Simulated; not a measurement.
**Charge state −3 of V_Sr-S_Cl in SrCl2 (Fm-3m)**

Aim: the structure, spin and electronic states of V_Sr-S_Cl in SrCl2 (Fm-3m) with charge −3. The model is a cell of 54 host atoms with 1 site emptied and S put on another atom's site.

Calculated with an electronic-structure code; plane-wave PAW DFT, PBEsol; relaxation and single points of a defect supercell at fixed charge in a uniform background.

### 1. The starting structure

The cell holds 53 atoms: 17 Sr, 35 Cl and 1 S. Cell: a = 9.769 Å, b = 14.653 Å, c = 14.653 Å, α = 60.0°, β = 60.0°, γ = 60.0°. It derives from SrCl2 (space group Fm-3m). Nearest the centre at fractional (0.438, 0.292, 0.625): S5 at 1.50 Å, Cl36 at 2.86 Å, Cl42 at 2.86 Å, Cl18 at 2.86 Å, Cl8 at 3.76 Å, Sr34 at 3.76 Å, Cl32 at 3.76 Å, Sr40 at 3.76 Å. The cell carries charge −3.

Screening for the image-charge correction: ε∞ = 3.02, ε0 = 7.80, from a response run on this crystal (DFPT, PBEsol) at that run's own cell.

The cell's shortest repeat is 9.8 Å.

### 2. Relaxing the atoms, PBEsol

Each atom starts 0.05 Å or so off its site in a random direction: a symmetric start keeps its symmetry, and would miss off-centre moves and Jahn–Teller distortions. Forces are taken at one point at (¼, ¼, ¼). The cell holds 3 electrons more than the neutral one, with a uniform background that keeps it neutral on the whole.

File qm3.relax/input.yaml:

```yaml
crystal:
  lattice:
    - [0.0, 6.90765922, 6.90765922]
    - [10.36148883, 0.0, 10.36148883]
    - [10.36148883, 10.36148883, 0.0]
  atoms:
    - { symbol: Sr, position: [0.0, 0.0, 0.0] }
    - { symbol: Cl, position: [0.375, 0.25, 0.25] }
    - { symbol: Cl, position: [0.125, 0.08333333, 0.08333333] }
    - { symbol: Sr, position: [0.0, 0.0, 0.33333333] }
    - { symbol: S, position: [0.375, 0.25, 0.58333333] }
    - { symbol: Cl, position: [0.125, 0.08333333, 0.41666667] }
    - { symbol: Sr, position: [0.0, 0.0, 0.66666667] }
    - { symbol: Cl, position: [0.375, 0.25, 0.91666667] }
    - { symbol: Cl, position: [0.125, 0.08333333, 0.75] }
    - { symbol: Sr, position: [0.0, 0.33333333, 0.0] }
    - { symbol: Cl, position: [0.375, 0.58333333, 0.25] }
    - { symbol: Cl, position: [0.125, 0.41666667, 0.08333333] }
    - { symbol: Sr, position: [0.0, 0.33333333, 0.33333333] }
    - { symbol: Cl, position: [0.375, 0.58333333, 0.58333333] }
    - { symbol: Cl, position: [0.125, 0.41666667, 0.41666667] }
    - { symbol: Sr, position: [0.0, 0.33333333, 0.66666667] }
    - { symbol: Cl, position: [0.375, 0.58333333, 0.91666667] }
    - { symbol: Cl, position: [0.125, 0.41666667, 0.75] }
    - { symbol: Sr, position: [0.0, 0.66666667, 0.0] }
    - { symbol: Cl, position: [0.375, 0.91666667, 0.25] }
    - { symbol: Cl, position: [0.125, 0.75, 0.08333333] }
    - { symbol: Sr, position: [0.0, 0.66666667, 0.33333333] }
    - { symbol: Cl, position: [0.375, 0.91666667, 0.58333333] }
    - { symbol: Cl, position: [0.125, 0.75, 0.41666667] }
    - { symbol: Sr, position: [0.0, 0.66666667, 0.66666667] }
    - { symbol: Cl, position: [0.375, 0.91666667, 0.91666667] }
    - { symbol: Cl, position: [0.125, 0.75, 0.75] }
    - { symbol: Sr, position: [0.5, 0.0, 0.0] }
    - { symbol: Cl, position: [0.875, 0.25, 0.25] }
    - { symbol: Cl, position: [0.625, 0.08333333, 0.08333333] }
    - { symbol: Sr, position: [0.5, 0.0, 0.33333333] }
    - { symbol: Cl, position: [0.875, 0.25, 0.58333333] }
    - { symbol: Cl, position: [0.625, 0.08333333, 0.41666667] }
    - { symbol: Sr, position: [0.5, 0.0, 0.66666667] }
    - { symbol: Cl, position: [0.875, 0.25, 0.91666667] }
    - { symbol: Cl, position: [0.625, 0.08333333, 0.75] }
    - { symbol: Sr, position: [0.5, 0.33333333, 0.0] }
    - { symbol: Cl, position: [0.875, 0.58333333, 0.25] }
    - { symbol: Cl, position: [0.625, 0.41666667, 0.08333333] }
    - { symbol: Sr, position: [0.5, 0.33333333, 0.33333333] }
    - { symbol: Cl, position: [0.875, 0.58333333, 0.58333333] }
    - { symbol: Cl, position: [0.625, 0.41666667, 0.41666667] }
    - { symbol: Cl, position: [0.875, 0.58333333, 0.91666667] }
    - { symbol: Cl, position: [0.625, 0.41666667, 0.75] }
    - { symbol: Sr, position: [0.5, 0.66666667, 0.0] }
    - { symbol: Cl, position: [0.875, 0.91666667, 0.25] }
    - { symbol: Cl, position: [0.625, 0.75, 0.08333333] }
    - { symbol: Sr, position: [0.5, 0.66666667, 0.33333333] }
    - { symbol: Cl, position: [0.875, 0.91666667, 0.58333333] }
    - { symbol: Cl, position: [0.625, 0.75, 0.41666667] }
    - { symbol: Sr, position: [0.5, 0.66666667, 0.66666667] }
    - { symbol: Cl, position: [0.875, 0.91666667, 0.91666667] }
    - { symbol: Cl, position: [0.625, 0.75, 0.75] }
  host:
    repeats: [2, 3, 3]
    atoms:
      - { symbol: Sr, position: [0.0, 0.0, 0.0] }
      - { symbol: Cl, position: [0.75, 0.75, 0.75] }
      - { symbol: Cl, position: [0.25, 0.25, 0.25] }
total_charge: -3
basis:
  ecutwfc: 420
  xc_grid: 2
hamiltonian:
  xc: pbesol
kpoints:
  mp_grid: { grid: [1, 1, 1], shift: [0.25, 0.25, 0.25] }
scf:
  occupations: { method: fixed }
  max_iter: 80
output:
  forces: true
  charged_corrections:
    epsilon: 3.02
    static_epsilon: 7.8
    defect_position: [0.4375, 0.291667, 0.625]
relax:
  f_tol: 0.02
  max_steps: 80
  random_displacement: { amplitude: 0.05, seed: 4148 }
checkpoint:
  write: "../qm3.relax.run"
  compress: false
  write_wavefunctions: true
  write_every: 100000
```

The run is started by

```bash
dft run input.yaml --threads 4 --pin off --max-ram 14131MiB --backend cpu --events-out ev --progress --plain --runs-dir out
```

Numbers of over 12 decimals in the logs are rounded to 6 here.

What it wrote:

```text
[... repeated set-up lines and file paths are left out, and long positions are rounded to six places ...]
Engine: dft, x86_64-unknown-linux-gnu
Pseudopotentials: kind: paw
Pseudopotential: Sr, paw, valence charge 10, recommended cutoff 420 eV (normal), Sr.paw
Pseudopotential: Cl, paw, valence charge 7, recommended cutoff 420 eV (normal), Cl.paw
Pseudopotential: S, paw, valence charge 6, recommended cutoff 420 eV (normal), S.paw
Functional definition: PBEsol
  exchange = pbesol_x
  correlation = pbesol_c
Crystal: 53 atoms, lattice volume = 1483.219 Å³
Basis set: ecut = 420 eV, 29085 PW (Γ), exchange–correlation on 144×200×200 points (8 copies of the dense FFT grid, shifted against one another)
Bands: 265, of which v1, the nominal top of the filled ones, is band 212 counted from 1 (211 counted from 0)
Symmetry: 1 space group operations
k-points: 1
Non-local potential: Sr, projectors of the file, l = 0: 3, l = 1: 2, l = 2: 2
Non-local potential: Cl, projectors of the file, l = 0: 2, l = 1: 2, l = 2: 2
Non-local potential: S, projectors of the file, l = 0: 2, l = 1: 2, l = 2: 2
PAW form: soft (Blöchl's): semilocal exchange-correlation on the pseudo side does not see the compensation charge
PAW frozen core: Sr, regenerated for the run's functional, and the local potential with it (the file was generated under x = pbe(κ = 0.804, μ = 0.219515), c = pbe(β = 0.066725))
PAW frozen core: Cl, regenerated for the run's functional, and the local potential with it (the file was generated under x = pbe(κ = 0.804, μ = 0.219515), c = pbe(β = 0.066725))
PAW frozen core: S, regenerated for the run's functional, and the local potential with it (the file was generated under x = pbe(κ = 0.804, μ = 0.219515), c = pbe(β = 0.066725))
PAW one-centre angular grid: Sr, 110 points (default); XC on 64 Gauss nodes
PAW one-centre angular grid: Cl, 110 points (default); XC on 64 Gauss nodes
PAW one-centre angular grid: S, 110 points (default); XC on 64 Gauss nodes
Initial density: superposition of atomic densities (neutral atoms scaled as one to the charged cell's electrons: chi_scale 0, normalization atom), corrected by the library's trained network
Initial wavefunctions: pseudopotential atomic-orbital guess
Functional: x = pbesol(κ = 0.804, μ = 0.123457), c = pbesol(β = 0.046)
SCF iter   1: F=—  HF=-97492.342482 eV  |F-HF|=—  |Δ(HF+E_count)|=         —  Δρ=1.07e-2  dr2=5.63e0  ethr=1.77e-3  ⟨swp⟩=7.0  Hψ=1175  notcnv=0  defer=48
preconditioner: auto → Resta (q_TF=auto, 2.214 Å⁻¹)  ε∞=2.9  [insulator: Δε(μ)=4.247 eV  Ē_g=13.947 eV  n_scr=280 (ndim 8)  ℏωp=19.0 eV  f_vac=0.095  ε∞_Penn≈2.9]
SCF iter   2: F=—  HF=-97490.644268 eV  |F-HF|=—  |Δ(HF+E_count)|=    1.70e0  Δρ=4.36e-3  dr2=8.78e-1  ethr=1.33e-3  ⟨swp⟩=4.0  Hψ=411  notcnv=0  defer=50
SCF iter   3: F=—  HF=-97490.363684 eV  |F-HF|=—  |Δ(HF+E_count)|=   2.81e-1  Δρ=1.86e-3  dr2=9.30e-2  ethr=2.07e-4  ⟨swp⟩=4.0  Hψ=444  notcnv=0  defer=51
SCF iter   4: F=—  HF=-97490.357885 eV  |F-HF|=—  |Δ(HF+E_count)|=   5.80e-3  Δρ=3.76e-4  dr2=4.06e-3  ethr=2.19e-5  ⟨swp⟩=4.0  Hψ=442  notcnv=0  defer=51
SCF iter   5: F=—  HF=-97490.362042 eV  |F-HF|=—  |Δ(HF+E_count)|=   4.16e-3  Δρ=1.46e-4  dr2=6.83e-4  ethr=9.58e-7  ⟨swp⟩=4.0  Hψ=424  notcnv=0  defer=51
SCF iter   6: F=—  HF=-97490.362523 eV  |F-HF|=—  |Δ(HF+E_count)|=   4.80e-4  Δρ=5.18e-5  dr2=6.20e-5  ethr=1.61e-7  ⟨swp⟩=3.0  Hψ=423  notcnv=0  defer=51
SCF iter   7: F=-97490.362624 eV  HF=-97490.362614 eV  |F-HF|=9.78e-6  |Δ(HF+E_count)|=   9.17e-5  Δρ=1.63e-5  dr2=6.99e-6  ethr=2.36e-9  ⟨swp⟩=6.0  Hψ=971  notcnv=0
SCF 1 converged in 7 iterations: F = -97490.362624 eV  dr2 = 6.99e-6
  greatest PAW one-centre occupation: 0.986 electrons in one spin orbital (limit 2), on the Sr atom at site 18 (counted from 0), in its partial waves of l = 0
relax step   1: F+E_penalty+E_count = -97490.36262402 eV  Δ(F+E_penalty+E_count) = +0.000e0 eV  max|allowed force component| = 1.243e0 eV/Å  Δτ_max = 0.0000 Å  (7 SCF iters, dr2 threshold 1.00e-5 eV, accepted)
[... the SCF cycles and remarks between the steps are left out from here to the last step ...]
relax step   2: F+E_penalty+E_count = -97491.93951929 eV  Δ(F+E_penalty+E_count) = -1.577e0 eV  max|allowed force component| = 3.625e-1 eV/Å  Δτ_max = 0.1950 Å  (7 SCF iters, dr2 threshold 9.65e-5 eV, accepted)
relax step   3: F+E_penalty+E_count = -97492.03481621 eV  Δ(F+E_penalty+E_count) = -9.530e-2 eV  max|allowed force component| = 4.858e-1 eV/Å  Δτ_max = 0.2000 Å  (6 SCF iters, dr2 threshold 8.22e-6 eV, accepted)
relax step   4: F+E_penalty+E_count = -97492.22122548 eV  Δ(F+E_penalty+E_count) = -1.864e-1 eV  max|allowed force component| = 1.171e-1 eV/Å  Δτ_max = 0.1344 Å  (5 SCF iters, dr2 threshold 2.01e-5 eV, accepted)
relax step   5: F+E_penalty+E_count = -97492.22805250 eV  Δ(F+E_penalty+E_count) = -6.827e-3 eV  max|allowed force component| = 1.989e-2 eV/Å  Δτ_max = 0.0253 Å  (5 SCF iters, dr2 threshold 8.58e-7 eV, accepted)
relax step   6: F+E_penalty+E_count = -97492.22805264 eV  Δ(F+E_penalty+E_count) = -1.413e-7 eV  max|allowed force component| = 2.001e-2 eV/Å  Δτ_max = 0.0000 Å  (3 SCF iters, accepted)
SCF iter   1: F=—  HF=-97492.228192 eV  |F-HF|=—  |Δ(HF+E_count)|=         —  Δρ=1.55e-4  dr2=5.07e-4  ethr=1.64e-6  ⟨swp⟩=6.0  Hψ=478  notcnv=0  defer=51
SCF iter   2: F=—  HF=-97492.228081 eV  |F-HF|=—  |Δ(HF+E_count)|=   1.10e-4  Δρ=6.65e-5  dr2=7.18e-5  ethr=1.20e-7  ⟨swp⟩=2.0  Hψ=448  notcnv=0  defer=51
SCF iter   3: F=—  HF=-97492.228419 eV  |F-HF|=—  |Δ(HF+E_count)|=   3.38e-4  Δρ=1.92e-5  dr2=4.34e-6  ethr=1.69e-8  ⟨swp⟩=2.0  Hψ=414  notcnv=0  defer=51
SCF iter   4: F=—  HF=-97492.228420 eV  |F-HF|=—  |Δ(HF+E_count)|=   9.78e-7  Δρ=3.26e-6  dr2=2.79e-7  ethr=1.02e-9  ⟨swp⟩=2.0  Hψ=427  notcnv=0  defer=51
SCF iter   5: F=-97492.228420 eV  HF=-97492.228420 eV  |F-HF|=3.49e-8  |Δ(HF+E_count)|=   1.41e-7  Δρ=1.09e-6  dr2=2.64e-8  ethr=2.36e-11  ⟨swp⟩=5.0  Hψ=908  notcnv=0
SCF 7 converged in 5 iterations: F = -97492.228420 eV  dr2 = 2.64e-8
relax step   7: F+E_penalty+E_count = -97492.22842037 eV  Δ(F+E_penalty+E_count) = -3.677e-4 eV  max|allowed force component| = 6.051e-3 eV/Å  Δτ_max = 0.0075 Å  (5 SCF iters, accepted)
NSCF: frozen V_eff on 1 k-points
the band table was solved once a step of the walk had ended and its energy, with any forces and stress, was formed, with the checks that follow a solve (1411 applications of the Hamiltonian). They found nothing against the state; [...]
SCF converged after 5 iterations
Free energy (F): -97492.228420 eV
Harris-Foulkes:  -97492.228420 eV  (|F-HF|=3.49e-8)
Internal energy: -97492.228420 eV  (E = F + TS)
E sigma→0 (E₀):  -97492.228420 eV
Fermi energy:    5.238460 eV
--- Per-component energies (eV) ---
  E_band       = -2546.293807
  E_kinetic    = 9966.733924
  E_local      = -21297.381269  (includes V_loc(G=0)·N_el)
  E_nonlocal   = 4503.383922
  E_hartree    = 6022.584745
  E_xc         = -6769.988195
  E_vxc        = -7142.198020  (∫ρ·V_xc dr)
  E_paw        = -68006.981964  (= ΣΔE_a)
  E_vpaw       = -622.005609  (= ΣTr[D̂ρ^β])
  E_aug_tail   = 0.003260  (compensation charges beyond the density's cutoff)
  E_ewald      = -21915.673822
  E_core_change = 5.090979  (= ΣΔE_core)
  E_smearing   = -0.000000  (= −TS)
  E_closure    = 0.000000  (closes the sum)
  E_deformation_potential = -34.555453  (in the stress; not in F)
  Σ components = -97492.228420   (vs F -97492.228420, Δ=0.00e0)
--- Forces (eV/Å), atoms counted from 1 ---
  atom   1  Sr    -0.00007577     0.00176836    -0.00092135
  atom   2  Cl     0.00105031     0.00127104    -0.00073229
  [... 2 atoms left out ...]
  atom   5  S     -0.00605149     0.00107403     0.00014153
  [... 2 atoms left out ...]
  atom   8  Cl    -0.00088985    -0.00124604    -0.00015286
  [... 5 atoms left out ...]
  atom  14  Cl    -0.00048182    -0.00019570    -0.00062686
  [... 1 atom left out ...]
  atom  16  Sr    -0.00426223    -0.00201900    -0.00181330
  [... 1 atom left out ...]
  atom  18  Cl     0.00168177     0.00011283    -0.00013854
  [... 13 atoms left out ...]
  atom  32  Cl     0.00072789    -0.00015316    -0.00091497
  [... 1 atom left out ...]
  atom  34  Sr     0.00064922    -0.00216923    -0.00097969
  [... 1 atom left out ...]
  atom  36  Cl     0.00068068     0.00283292     0.00117076
  [... 3 atoms left out ...]
  atom  40  Sr     0.00085478    -0.00078191     0.00000262
  [... 1 atom left out ...]
  atom  42  Cl     0.00056179     0.00040450     0.00236134
  [... 11 atoms left out ...]
  max |Σ_I F_I| component: 6.11e-5 eV/Å
--- Charged-cell corrections in eV (Makov–Payne, q = -3.000 e, ε = 7.800) ---
  F (periodic)     = -97492.228420  (uncorrected; the corrections below are reported, never added to it)
  E_corr1          = +2.042815  (monopole, q²α_M/2εL)
  F Makov-Payne    = -97490.185606  (F + E_corr1; no measured alignment; for a localised charge, not one spread in a band: unchecked)
  no potential alignment in this run, which stands beside a crystal: run the host's input off dft write-host-input, and read the two finished runs by dft place-levels (neither reads a slab, a wire or a sheet, whose cell leaves a vacuum)
--- Band table (eV) ---
  k-point 0: bands = ["-29.9032", "-29.9027", "-29.8604", "-29.8504", [... 257 left out ...] "10.3608", "10.3746", "10.4121", "10.4406"]
--- Relaxed structure (7 steps of the walk, 7 accepted, 0 SCFs on fresh bases) ---
  F+E_penalty+E_count = -97492.22842037 eV   max|allowed force component| = 6.051e-3 eV/Å
  atoms:
    - { symbol: Sr, position: [0.000200, -0.002321, 0.001692] }
    - { symbol: Cl, position: [0.374129, 0.249261, 0.250158] }
    [... 2 atoms left out ...]
    - { symbol: S, position: [0.363658, 0.245071, 0.578639] }
    [... 2 atoms left out ...]
    - { symbol: Cl, position: [0.365295, 0.246401, 0.932668] }
    [... 5 atoms left out ...]
    - { symbol: Cl, position: [0.365272, 0.599094, 0.579971] }
    [... 1 atom left out ...]
    - { symbol: Sr, position: [0.018479, 0.328047, 0.661586] }
    [... 1 atom left out ...]
    - { symbol: Cl, position: [0.090841, 0.426614, 0.760150] }
    [... 13 atoms left out ...]
    - { symbol: Cl, position: [0.899274, 0.244267, 0.577814] }
    [... 1 atom left out ...]
    - { symbol: Sr, position: [0.490787, 0.017715, 0.661645] }
    [... 1 atom left out ...]
    - { symbol: Cl, position: [0.636790, 0.066071, 0.758494] }
    [... 3 atoms left out ...]
    - { symbol: Sr, position: [0.490737, 0.328071, 0.351293] }
    [... 1 atom left out ...]
    - { symbol: Cl, position: [0.636807, 0.424928, 0.399641] }
    [... 11 atoms left out ...]
```

Wall time 59 s (4 threads of Intel Xeon Platinum 8488C (Sapphire Rapids), shared host); peak memory 2.5 GiB; 3.6 min of CPU time.

Step by step:

```
step  energy less that of the first step (eV)  largest force component (eV/Å)
   1                                   0.0000                          1.2426
   2                                  -1.5769                          0.3625
   3                                  -1.6722                          0.4858
   4                                  -1.8586                          0.1171
   5                                  -1.8654                          0.0199
   6                                  -1.8654                          0.0200
   7                                  -1.8658                          0.0061
```

The atoms that moved most (Å, from the sites as typed, ahead of the random displacement, the mean shift of all atoms taken out):

```
atom      dx      dy      dz  length
Cl18   0.202  -0.129  -0.129   0.272
Cl44   0.125   0.147   0.147   0.242
Cl36  -0.097   0.171  -0.093   0.218
Cl42  -0.097  -0.093   0.171   0.218
Sr40   0.125   0.124  -0.115   0.210
Sr34   0.125  -0.114   0.124   0.210
  S5  -0.106  -0.125  -0.125   0.207
Cl15  -0.010  -0.193   0.065   0.204
```

The largest force component ends at 0.0061 eV/Å, within the tolerance of 0.02 eV/Å. The energy fell by 1.87 eV, counted from the randomly displaced start.

Neighbours of the ideal centre at the end:

```
atom  distance (Å)
  S5         1.701
Cl42         3.071
Cl36         3.074
Cl18         3.133
Sr40         3.563
Sr34         3.565
Sr16         3.638
Cl32         3.942
Cl14         3.942
 Cl8         3.945
```

[end of part 1 of 2]

[Logs are printed without paths, hosts, clocks, repeated set-up lines and the standing remarks that a program may print on its own settings, such as how far it seeks lower states.]

[Hosts, paths, dates, database ids (printed as entryN), source tags and the programs' standing remarks are cut or masked in the printed files.]

[A defect's name tells the site on which it was built; relaxed atoms can leave that site.]

[For some hosts the program warned that the k-mesh of the response run may be too coarse for force constants and the static dielectric constant; such warnings are not shown here.]
